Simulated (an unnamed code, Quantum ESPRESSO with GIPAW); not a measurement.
# From a shielding tensor to span, skew and asymmetry: 35Cl in SnCl2

A GIPAW calculation (PBEsol, plane-wave PAW, Quantum ESPRESSO with GIPAW in a patched development version; no macroscopic shape term) gives this shielding tensor, in ppm and Cartesian axes, for one Cl site of SnCl2 (atom 9; bound to Sn3; site symmetry m):

```
    680.50        0.00       76.18
      0.00      626.84        0.00
     35.59        0.00      690.43
```

The cell is the Pnma form of a database entry, static and at 0 K, with no spin-orbit coupling beside its heavy atoms.

Shifts follow from reference lines fitted to measured solids with this functional and these files. 35Cl: δ = (909.6 − σ) / 1.084, zero at aqueous Cl-, fitted to 5 measured values, from AlCl3, CuCl, KCl, LiCl and NaCl, with a scatter of 4.3 ppm r.m.s., with σ taken with the shape term of a sphere (9.8 ppm here). Kinds of site that fitted badly were split off after the misses were seen, so the scatter is that of the points kept.

**Task.** Find the isotropic shielding, the principal values, span and skew, and the reduced anisotropy and asymmetry, and turn them into shifts.

1. The isotropic value is a third of the trace: (680.50 + 626.84 + 690.43) / 3 = 665.9 ppm.

2. Line positions depend to first order on the symmetric part alone, (σ + σᵀ)/2. The antisymmetric part, at most 20.3 ppm here, drops out. Less the isotropic value, the symmetric part is

```
     14.58        0.00       55.89
      0.00      -39.08        0.00
     55.89        0.00       24.51
```

3. For this traceless matrix D, let p = tr(D²)/6 = 1431 and q = det(D)/2 = 54050. With φ = arccos(q / p^(3/2)) / 3 = 1.10°, the eigenvalues are 2√p cos(φ + 120°·m): 75.6, -36.6 and -39.1. So σ11 = 626.8, σ22 = 629.4 and σ33 = 741.6 ppm.

4. Span Ω = σ33 − σ11 = 114.7 ppm. Skew κ = 3(σ_iso − σ22)/Ω = 0.96.

5. In the Haeberlen order, zz is the value farthest from σ_iso (741.6), yy the nearest (629.4). The reduced anisotropy is σ_zz − σ_iso = 75.6 ppm and η = (σ_yy − σ_xx)/(σ_zz − σ_iso) = 0.03.

6. On the shift scale δ = (909.6 − σ − 9.8) / 1.084: δ_iso = 215.8 ppm, δ11 = 251.9, δ22 = 249.5, δ33 = 146.0 ppm. From the shielding alone, a static powder pattern of a rigid site has its edges at δ11 and δ33 and its peak at δ22; the quadrupolar coupling of this nucleus reshapes it and can swamp it. The line's scatter, 4.3 ppm, is the least error to expect on δ_iso. The slope was fitted to isotropic values, so its use on principal values is an assumption. The sphere's term is a rough estimate taken as isotropic; its anisotropy can move the principal values by a few ppm, most in hexagonal and trigonal cells, where this build's susceptibility is unreliable.

Wall times in the study that this comes from, which may hold more runs than are used here (PBEsol, SnCl2, 12 atoms, k-mesh 4×6×3, cutoff 55 Ry), all on 8 MPI ranks of Arm Neoverse V2, shared host:

| program | run | wall time |
| --- | --- | --- |
| Quantum ESPRESSO's pw.x | SCF | 66 s |
| Quantum ESPRESSO's gipaw.x | NMR shieldings | 15 min |

Each time is that of one step. Some steps read the files of earlier runs, which need not all be listed here.

[Banner, clock, file and message-heading lines were taken out of the pw.x and gipaw.x logs.]

[Logs are printed without paths, hosts, clocks, repeated set-up lines and the standing remarks that a program may print on its own settings, such as how far it seeks lower states.]

[Hosts, paths, dates, database ids (printed as entryN), source tags and the programs' standing remarks are cut or masked in the printed files.]

[This study's Quantum ESPRESSO runs used a patched development version (8.0dev).]
